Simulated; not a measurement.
# Zn_Al (−1) in a 80-atom cell of Al2O3 (R-3c)

How does the lattice of Al2O3 (R-3c) respond to Zn_Al at charge −1, and which states lie at the filling edge? The model is a cell of 80 host atoms with 1 Al taken out and 1 Zn put in.

Calculated with an electronic-structure code; plane-wave PAW DFT, PBEsol; relaxation and single points of a defect supercell at fixed charge in a uniform background.

**1. The structure**

The cell holds 80 atoms: 31 Al, 1 Zn and 48 O. Cell: a = 10.278 Å, b = 10.278 Å, c = 10.278 Å, α = 55.3°, β = 55.3°, γ = 55.3°. It derives from Al2O3 (space group R-3c). Nearest the centre at fractional (0.426, 0.426, 0.426): Zn2 at 0.00 Å, O49 at 1.86 Å, O20 at 1.86 Å, O26 at 1.86 Å, O47 at 1.97 Å, O25 at 1.97 Å, O18 at 1.97 Å, Al1 at 2.66 Å. The cell carries charge −1.

Coordinates:

```xyz
80
Lattice="4.7733 2.7559 8.6752 -4.7733 2.7559 8.6752 0.0000 -5.5117 8.6752" Properties=species:S:1:pos:R:3 pbc="T T T"
Al    0.0000    0.0000    8.4317
Zn    0.0000    0.0000   11.0876
Al    0.0000    0.0000    1.9253
Al    0.0000    0.0000    4.5811
O     0.9268   -1.3779    5.4220
O     1.6567    0.1137    7.5908
O    -1.6567   -0.1137    5.4220
O     0.7299    1.4916    5.4220
O    -0.7299   -1.4916    7.5908
O    -0.9268    1.3779    7.5908
Al    0.0000   -2.7559   12.7694
Al    0.0000   -2.7559   15.4252
Al    0.0000   -2.7559    6.2629
Al    0.0000   -2.7559    8.9188
O     0.9268   -4.1338    9.7597
O     1.6567   -2.6422   11.9285
O    -1.6567   -2.8696    9.7597
O     0.7299   -1.2642    9.7597
O    -0.7299   -4.2475   11.9285
O    -0.9268   -1.3779   11.9285
Al   -2.3867    1.3779   12.7694
Al   -2.3867    1.3779   15.4252
Al   -2.3867    1.3779    6.2629
Al   -2.3867    1.3779    8.9188
O    -1.4598    0.0000    9.7597
O    -0.7299    1.4916   11.9285
O    -4.0434    1.2642    9.7597
O    -1.6567    2.8696    9.7597
O    -3.1166   -0.1137   11.9285
O    -3.3135    2.7559   11.9285
Al   -2.3867   -1.3779   17.1070
Al   -2.3867   -1.3779   19.7628
Al   -2.3867   -1.3779   10.6005
Al   -2.3867   -1.3779   13.2564
O    -1.4598   -2.7559   14.0973
O    -0.7299   -1.2642   16.2661
O    -4.0434   -1.4916   14.0973
O    -1.6567    0.1137   14.0973
O    -3.1166   -2.8696   16.2661
O    -3.3135    0.0000   16.2661
Al    2.3867    1.3779   12.7694
Al    2.3867    1.3779   15.4252
Al    2.3867    1.3779    6.2629
Al    2.3867    1.3779    8.9188
O     3.3135    0.0000    9.7597
O     4.0434    1.4916   11.9285
O     0.7299    1.2642    9.7597
O     3.1166    2.8696    9.7597
O     1.6567   -0.1137   11.9285
O     1.4598    2.7559   11.9285
Al    2.3867   -1.3779   17.1070
Al    2.3867   -1.3779   19.7628
Al    2.3867   -1.3779   10.6005
Al    2.3867   -1.3779   13.2564
O     3.3135   -2.7559   14.0973
O     4.0434   -1.2642   16.2661
O     0.7299   -1.4916   14.0973
O     3.1166    0.1137   14.0973
O     1.6567   -2.8696   16.2661
O     1.4598    0.0000   16.2661
Al    0.0000    2.7559   17.1070
Al    0.0000    2.7559   19.7628
Al    0.0000    2.7559   10.6005
Al    0.0000    2.7559   13.2564
O     0.9268    1.3779   14.0973
O     1.6567    2.8696   16.2661
O    -1.6567    2.6422   14.0973
O     0.7299    4.2475   14.0973
O    -0.7299    1.2642   16.2661
O    -0.9268    4.1338   16.2661
Al    0.0000    0.0000   21.4446
Al    0.0000    0.0000   24.1004
Al    0.0000    0.0000   14.9382
Al    0.0000    0.0000   17.5940
O     0.9268   -1.3779   18.4349
O     1.6567    0.1137   20.6037
O    -1.6567   -0.1137   18.4349
O     0.7299    1.4916   18.4349
O    -0.7299   -1.4916   20.6037
O    -0.9268    1.3779   20.6037
```

Known beforehand: the electronic dielectric constant, (3.29, 3.29, 3.26), and the static one, (9.66, 9.66, 11.75), from a response run on this crystal (DFPT, PBEsol) at that run's own cell.

The cell's shortest repeat is 9.5 Å.

**2. Relaxation, PBEsol**

Random displacements of about 0.05 Å break the site symmetry at the start, so that the relaxation can reach a distorted minimum if there is one. Forces are taken at one point at (¼, ¼, ¼). The cell holds 1 electron more than the neutral one, with a uniform background that keeps it neutral on the whole.

Contents of qm1.relax/input.yaml:

```yaml
crystal:
  lattice:
    - [2.38665266, 1.37793456, 4.33762254]
    - [-2.38665266, 1.37793456, 4.33762254]
    - [0.0, -2.75586912, 4.33762254]
  atoms:
    - { symbol: Al, position: [0.6479532, 0.6479532, 0.6479532] }
    - { symbol: Al, position: [0.8520468, 0.8520468, 0.8520468] }
    - { symbol: Al, position: [0.1479532, 0.1479532, 0.1479532] }
    - { symbol: Al, position: [0.3520468, 0.3520468, 0.3520468] }
    - { symbol: O, position: [0.44416831, 0.05583169, 0.75] }
    - { symbol: O, position: [0.94416831, 0.25, 0.55583169] }
    - { symbol: O, position: [0.05583169, 0.75, 0.44416831] }
    - { symbol: O, position: [0.75, 0.44416831, 0.05583169] }
    - { symbol: O, position: [0.25, 0.55583169, 0.94416831] }
    - { symbol: O, position: [0.55583169, 0.94416831, 0.25] }
  supercell: [2, 2, 2]
  defects: [{ substitution: { at: 1, symbol: Zn } }]
total_charge: -1
basis:
  ecutwfc: 420
  xc_grid: 2
hamiltonian:
  xc: pbesol
  pseudopotentials: { kind: paw, paw: { folder: soft_1 }, xc_functional: pbe }
kpoints:
  mp_grid: { grid: [1, 1, 1], shift: [0.25, 0.25, 0.25] }
scf:
  occupations: { method: fixed }
  max_iter: 80
output:
  forces: true
  charged_corrections: { epsilon: [3.29, 3.29, 3.26], static_epsilon: [9.66, 9.66, 11.75] }
relax:
  f_tol: 0.02
  max_steps: 80
  random_displacement: { amplitude: 0.05, seed: 2268 }
checkpoint:
  write: "../qm1.relax.run"
  compress: false
  write_wavefunctions: true
  write_every: 100000
```

Launch:

```console
> dft run input.yaml --threads 4 --pin off --max-ram 7536MiB --backend cpu --events-out ev --progress --plain --runs-dir out
```

Numbers of over 12 decimals in the logs are rounded to 6 here.

The program printed:

```text
[... repeated set-up lines and file paths are left out, and long positions are rounded to six places ...]
Engine: dft, aarch64-unknown-linux-gnu
Pseudopotentials: kind: paw
Pseudopotential: Al, paw, valence charge 3, recommended cutoff 420 eV (normal), soft_1/Al.paw
Pseudopotential: Zn, paw, valence charge 12, recommended cutoff 420 eV (normal), soft_1/Zn.paw
Pseudopotential: O, paw, valence charge 6, recommended cutoff 420 eV (normal), soft_1/O.paw
Functional definition: PBEsol
  exchange = pbesol_x
  correlation = pbesol_c
Crystal: 80 atoms, lattice volume = 684.717 Å³
Basis set: ecut = 420 eV, 13355 PW (Γ), exchange–correlation on 144×144×144 points (8 copies of the dense FFT grid, shifted against one another)
Bands: 277, of which v1, the nominal top of the filled ones, is band 197 counted from 1 (196 counted from 0)
Symmetry: 1 space group operations
k-points: 1
Non-local potential: Al, projectors of the file, l = 0: 2, l = 1: 2, l = 2: 1
Non-local potential: Zn, projectors of the file, l = 0: 2, l = 1: 2, l = 2: 3, l = 3: 1
Non-local potential: O, projectors of the file, l = 0: 2, l = 1: 2, l = 2: 1
PAW form: soft (Blöchl's): semilocal exchange-correlation on the pseudo side does not see the compensation charge
PAW frozen core: Al, regenerated for the run's functional, and the local potential with it (the file was generated under x = pbe(κ = 0.804, μ = 0.219515), c = pbe(β = 0.066725))
PAW frozen core: Zn, regenerated for the run's functional, and the local potential with it (the file was generated under x = pbe(κ = 0.804, μ = 0.219515), c = pbe(β = 0.066725))
PAW frozen core: O, regenerated for the run's functional, and the local potential with it (the file was generated under x = pbe(κ = 0.804, μ = 0.219515), c = pbe(β = 0.066725))
PAW one-centre angular grid: Al, 110 points (default); XC on 64 Gauss nodes
PAW one-centre angular grid: Zn, 590 points (default); XC on 64 Gauss nodes
PAW one-centre angular grid: O, 110 points (default); XC on 64 Gauss nodes
Initial density: superposition of atomic densities (chi_scale 0.1, normalization cell, long waves kept (reshape's long-wave potential 0.41 eV rms))
Initial wavefunctions: pseudopotential atomic-orbital guess
Functional: x = pbesol(κ = 0.804, μ = 0.123457), c = pbesol(β = 0.046)
SCF iter   1: F=—  HF=-46596.474082 eV  |F-HF|=—  |Δ(HF+E_count)|=         —  Δρ=1.17e-1  dr2=9.17e1  ethr=3.10e-3  ⟨swp⟩=6.0  Hψ=852  notcnv=0  defer=78
preconditioner: auto → Resta (q_TF=auto, 2.488 Å⁻¹)  ε∞=3.4  [insulator: Δε(μ)=6.963 eV  Ē_g=18.365 eV  n_scr=174 (ndim 8)  ℏωp=28.2 eV  f_vac=0.000  ε∞_Penn≈3.4]
SCF iter   2: F=—  HF=-46571.818083 eV  |F-HF|=—  |Δ(HF+E_count)|=    2.47e1  Δρ=4.12e-2  dr2=7.48e0  ethr=3.10e-3  ⟨swp⟩=3.0  Hψ=487  notcnv=0  defer=78
SCF iter   3: F=—  HF=-46569.836734 eV  |F-HF|=—  |Δ(HF+E_count)|=    1.98e0  Δρ=1.98e-2  dr2=1.83e0  ethr=1.90e-3  ⟨swp⟩=2.0  Hψ=289  notcnv=0  defer=78
SCF iter   4: F=—  HF=-46569.533564 eV  |F-HF|=—  |Δ(HF+E_count)|=   3.03e-1  Δρ=5.05e-3  dr2=9.49e-2  ethr=4.65e-4  ⟨swp⟩=2.0  Hψ=370  notcnv=0  defer=78
SCF iter   5: F=—  HF=-46569.539568 eV  |F-HF|=—  |Δ(HF+E_count)|=   6.00e-3  Δρ=2.75e-3  dr2=2.62e-2  ethr=2.41e-5  ⟨swp⟩=3.0  Hψ=443  notcnv=0  defer=78
SCF iter   6: F=—  HF=-46569.523936 eV  |F-HF|=—  |Δ(HF+E_count)|=   1.56e-2  Δρ=3.82e-4  dr2=7.95e-4  ethr=6.65e-6  ⟨swp⟩=3.0  Hψ=358  notcnv=0  defer=78
SCF iter   7: F=—  HF=-46569.524743 eV  |F-HF|=—  |Δ(HF+E_count)|=   8.07e-4  Δρ=2.81e-4  dr2=3.44e-4  ethr=2.02e-7  ⟨swp⟩=2.0  Hψ=439  notcnv=0  defer=78
SCF iter   8: F=—  HF=-46569.524808 eV  |F-HF|=—  |Δ(HF+E_count)|=   6.47e-5  Δρ=7.63e-5  dr2=3.21e-5  ethr=8.74e-8  ⟨swp⟩=2.0  Hψ=355  notcnv=0  defer=78
SCF iter   9: F=-46569.524812 eV  HF=-46569.524813 eV  |F-HF|=1.27e-6  |Δ(HF+E_count)|=   4.82e-6  Δρ=2.89e-5  dr2=3.70e-6  ethr=2.54e-9  ⟨swp⟩=5.0  Hψ=852  notcnv=0
SCF 1 converged in 9 iterations: F = -46569.524812 eV  dr2 = 3.70e-6
  greatest PAW one-centre occupation: 0.996 electrons in one spin orbital (limit 2), on the Zn atom at site 1 (counted from 0), in its partial waves of l = 2
relax step   1: F+E_penalty+E_count = -46569.52481161 eV  Δ(F+E_penalty+E_count) = +0.000e0 eV  max|allowed force component| = 3.588e0 eV/Å  Δτ_max = 0.0000 Å  (9 SCF iters, dr2 threshold 1.00e-5 eV, accepted)
[... the SCF cycles and remarks between the steps are left out from here to the last step ...]
relax step   2: F+E_penalty+E_count = -46571.76790757 eV  Δ(F+E_penalty+E_count) = -2.243e0 eV  max|allowed force component| = 1.804e0 eV/Å  Δτ_max = 0.0851 Å  (6 SCF iters, dr2 threshold 1.00e-4 eV, accepted)
relax step   3: F+E_penalty+E_count = -46572.92391218 eV  Δ(F+E_penalty+E_count) = -1.156e0 eV  max|allowed force component| = 4.826e-1 eV/Å  Δτ_max = 0.1179 Å  (6 SCF iters, dr2 threshold 1.00e-4 eV, accepted)
relax step   4: F+E_penalty+E_count = -46572.95257594 eV  Δ(F+E_penalty+E_count) = -2.866e-2 eV  max|allowed force component| = 6.154e-2 eV/Å  Δτ_max = 0.0554 Å  (5 SCF iters, dr2 threshold 1.67e-5 eV, accepted)
relax step   5: F+E_penalty+E_count = -46572.95428386 eV  Δ(F+E_penalty+E_count) = -1.708e-3 eV  max|allowed force component| = 3.402e-2 eV/Å  Δτ_max = 0.0114 Å  (6 SCF iters, accepted)
SCF iter   1: F=—  HF=-46572.954222 eV  |F-HF|=—  |Δ(HF+E_count)|=         —  Δρ=3.46e-4  dr2=4.49e-4  ethr=6.81e-7  ⟨swp⟩=5.0  Hψ=550  notcnv=0  defer=78
SCF iter   2: F=—  HF=-46572.954059 eV  |F-HF|=—  |Δ(HF+E_count)|=   1.62e-4  Δρ=1.78e-4  dr2=1.13e-4  ethr=1.14e-7  ⟨swp⟩=2.0  Hψ=401  notcnv=0  defer=78
SCF iter   3: F=—  HF=-46572.954013 eV  |F-HF|=—  |Δ(HF+E_count)|=   4.66e-5  Δρ=5.07e-5  dr2=9.04e-6  ethr=2.86e-8  ⟨swp⟩=2.0  Hψ=341  notcnv=0  defer=77
SCF iter   4: F=—  HF=-46572.954485 eV  |F-HF|=—  |Δ(HF+E_count)|=   4.72e-4  Δρ=1.11e-5  dr2=6.08e-7  ethr=2.29e-9  ⟨swp⟩=2.0  Hψ=351  notcnv=0  defer=76
SCF iter   5: F=—  HF=-46572.954485 eV  |F-HF|=—  |Δ(HF+E_count)|=   3.69e-8  Δρ=5.28e-6  dr2=1.39e-7  ethr=2.54e-11  ⟨swp⟩=5.0  Hψ=933  notcnv=0
SCF iter   6: F=-46572.954485 eV  HF=-46572.954485 eV  |F-HF|=3.20e-9  |Δ(HF+E_count)|=   3.49e-8  Δρ=1.03e-6  dr2=8.11e-9  ethr=2.54e-11  ⟨swp⟩=4.0  Hψ=788  notcnv=0
SCF 6 converged in 6 iterations: F = -46572.954485 eV  dr2 = 8.11e-9
relax step   6: F+E_penalty+E_count = -46572.95448463 eV  Δ(F+E_penalty+E_count) = -2.008e-4 eV  max|allowed force component| = 1.791e-3 eV/Å  Δτ_max = 0.0058 Å  (6 SCF iters, accepted)
NSCF: frozen V_eff on 1 k-points
the band table was solved once a step of the walk had ended and its energy, with any forces and stress, was formed, with the checks that follow a solve (1425 applications of the Hamiltonian). They found nothing against the state; [...]
SCF converged after 6 iterations
Free energy (F): -46572.954485 eV
Harris-Foulkes:  -46572.954485 eV  (|F-HF|=3.20e-9)
Internal energy: -46572.954485 eV  (E = F + TS)
E sigma→0 (E₀):  -46572.954485 eV
Fermi energy:    8.206199 eV
--- Per-component energies (eV) ---
  E_band       = 525.857252
  E_kinetic    = 9234.561694
  E_local      = -17893.801136  (includes V_loc(G=0)·N_el)
  E_nonlocal   = 3651.883890
  E_hartree    = 6816.613278
  E_xc         = -4729.419196
  E_vxc        = -5448.114266  (∫ρ·V_xc dr)
  E_paw        = -23589.563182  (= ΣΔE_a)
  E_vpaw       = -2651.937905  (= ΣTr[D̂ρ^β])
  E_aug_tail   = 0.037839  (compensation charges beyond the density's cutoff)
  E_ewald      = -20066.352158
  E_core_change = 3.084487  (= ΣΔE_core)
  E_smearing   = -0.000000  (= −TS)
  E_closure    = 0.000000  (closes the sum)
  E_deformation_potential = -18.537946  (in the stress; not in F)
  Σ components = -46572.954485   (vs F -46572.954485, Δ=0.00e0)
--- Forces (eV/Å), atoms counted from 1 ---
  atom   1  Al     0.00006266    -0.00006103     0.00179071
  atom   2  Zn    -0.00021055     0.00005179     0.00089247
  [... 15 atoms left out ...]
  atom  18  O      0.00048528    -0.00060207    -0.00010849
  [... 1 atom left out ...]
  atom  20  O     -0.00066083    -0.00011516    -0.00027128
  [... 4 atoms left out ...]
  atom  25  O     -0.00070115    -0.00004338    -0.00006435
  atom  26  O      0.00012634     0.00075257    -0.00025392
  [... 20 atoms left out ...]
  atom  47  O      0.00039021     0.00072576    -0.00011369
  [... 1 atom left out ...]
  atom  49  O      0.00073893    -0.00061725    -0.00021072
  [... 3 atoms left out ...]
  atom  53  Al     0.00058814     0.00043522     0.00017321
  [... 9 atoms left out ...]
  atom  63  Al    -0.00050710     0.00024473     0.00023578
  [... 17 atoms left out ...]
  max |Σ_I F_I| component: 6.96e-6 eV/Å
--- Charged-cell corrections in eV (Makov–Payne, q = -1.000 e, ε = [9.660, 9.660, 11.750]) ---
  F (periodic)     = -46572.954485  (uncorrected; the corrections below are reported, never added to it)
  E_corr1          = +0.228800  (monopole, q²α_M/2ε̄L, of the cell on which ε is isotropic)
  F Makov-Payne    = -46572.725685  (F + E_corr1; no measured alignment; for a localised charge, not one spread in a band: unchecked)
  no potential alignment in this run, which stands beside a crystal: run the host's input off dft write-host-input, and read the two finished runs by dft place-levels (neither reads a slab, a wire or a sheet, whose cell leaves a vacuum)
--- Band table (eV) ---
  k-point 0: bands = ["-11.5160", "-10.9943", "-10.5595", "-10.5487", [... 269 left out ...] "20.6466", "20.6889", "20.6986", "20.7525"]
--- Relaxed structure (6 steps of the walk, 6 accepted, 0 SCFs on fresh bases) ---
  F+E_penalty+E_count = -46572.95448463 eV   max|allowed force component| = 1.791e-3 eV/Å
  atoms:
    - { symbol: Al, position: [0.327461, 0.327305, 0.326881] }
    - { symbol: Zn, position: [0.432958, 0.432797, 0.432379] }
    [... 15 atoms left out ...]
    - { symbol: O, position: [0.374717, 0.211478, 0.529958] }
    [... 1 atom left out ...]
    - { symbol: O, position: [0.263628, 0.474629, 0.639977] }
    [... 4 atoms left out ...]
    - { symbol: O, position: [0.211634, 0.530381, 0.374137] }
    - { symbol: O, position: [0.474786, 0.640397, 0.263050] }
    [... 20 atoms left out ...]
    - { symbol: O, position: [0.530537, 0.374561, 0.211055] }
    [... 1 atom left out ...]
    - { symbol: O, position: [0.640556, 0.263472, 0.474206] }
    [... 3 atoms left out ...]
    - { symbol: Al, position: [0.572560, 0.076946, 0.571274] }
    [... 9 atoms left out ...]
    - { symbol: Al, position: [0.571852, 0.572404, 0.076524] }
    [... 17 atoms left out ...]
```

Elapsed: 44 s, on 4 threads of Arm Neoverse V2, shared host; peak memory 1.4 GiB.

Step by step:

```tsv
step	energy less that of the first step (eV)	largest force component (eV/Å)
1	0.0000	3.5883
2	-2.2431	1.8038
3	-3.3991	0.4826
4	-3.4278	0.0615
5	-3.4295	0.0340
6	-3.4297	0.0018
```

The atoms that moved most (Å, from the sites as typed, ahead of the random displacement, the mean shift of all atoms taken out):

```tsv
atom	dx	dy	dz	length
Zn2	0.000	0.000	0.178	0.178
O20	-0.081	-0.118	0.032	0.147
O49	0.142	-0.011	0.032	0.147
O26	-0.061	0.129	0.032	0.147
O25	-0.062	-0.020	-0.072	0.098
O47	0.014	0.064	-0.072	0.098
O18	0.049	-0.044	-0.072	0.098
Al1	0.000	0.000	0.089	0.089
```

The largest force component ends at 0.0018 eV/Å, within the tolerance of 0.02 eV/Å. The energy fell by 3.43 eV, counted from the randomly displaced start.

Neighbours of Zn2 at the end:

```tsv
atom	distance (Å)
O49	1.933
O26	1.933
O20	1.933
O18	2.193
O47	2.193
O25	2.193
Al1	2.746
Al53	2.810
Al33	2.810
Al63	2.810
```

[end of part 1 of 2]

[Logs are printed without paths, hosts, clocks, repeated set-up lines and the standing remarks that a program may print on its own settings, such as how far it seeks lower states.]

[Hosts, paths, dates, database ids (printed as entryN), source tags and the programs' standing remarks are cut or masked in the printed files.]

[A defect's name tells the site on which it was built; relaxed atoms can leave that site.]

[For some hosts the program warned that the k-mesh of the response run may be too coarse for force constants and the static dielectric constant; such warnings are not shown here.]
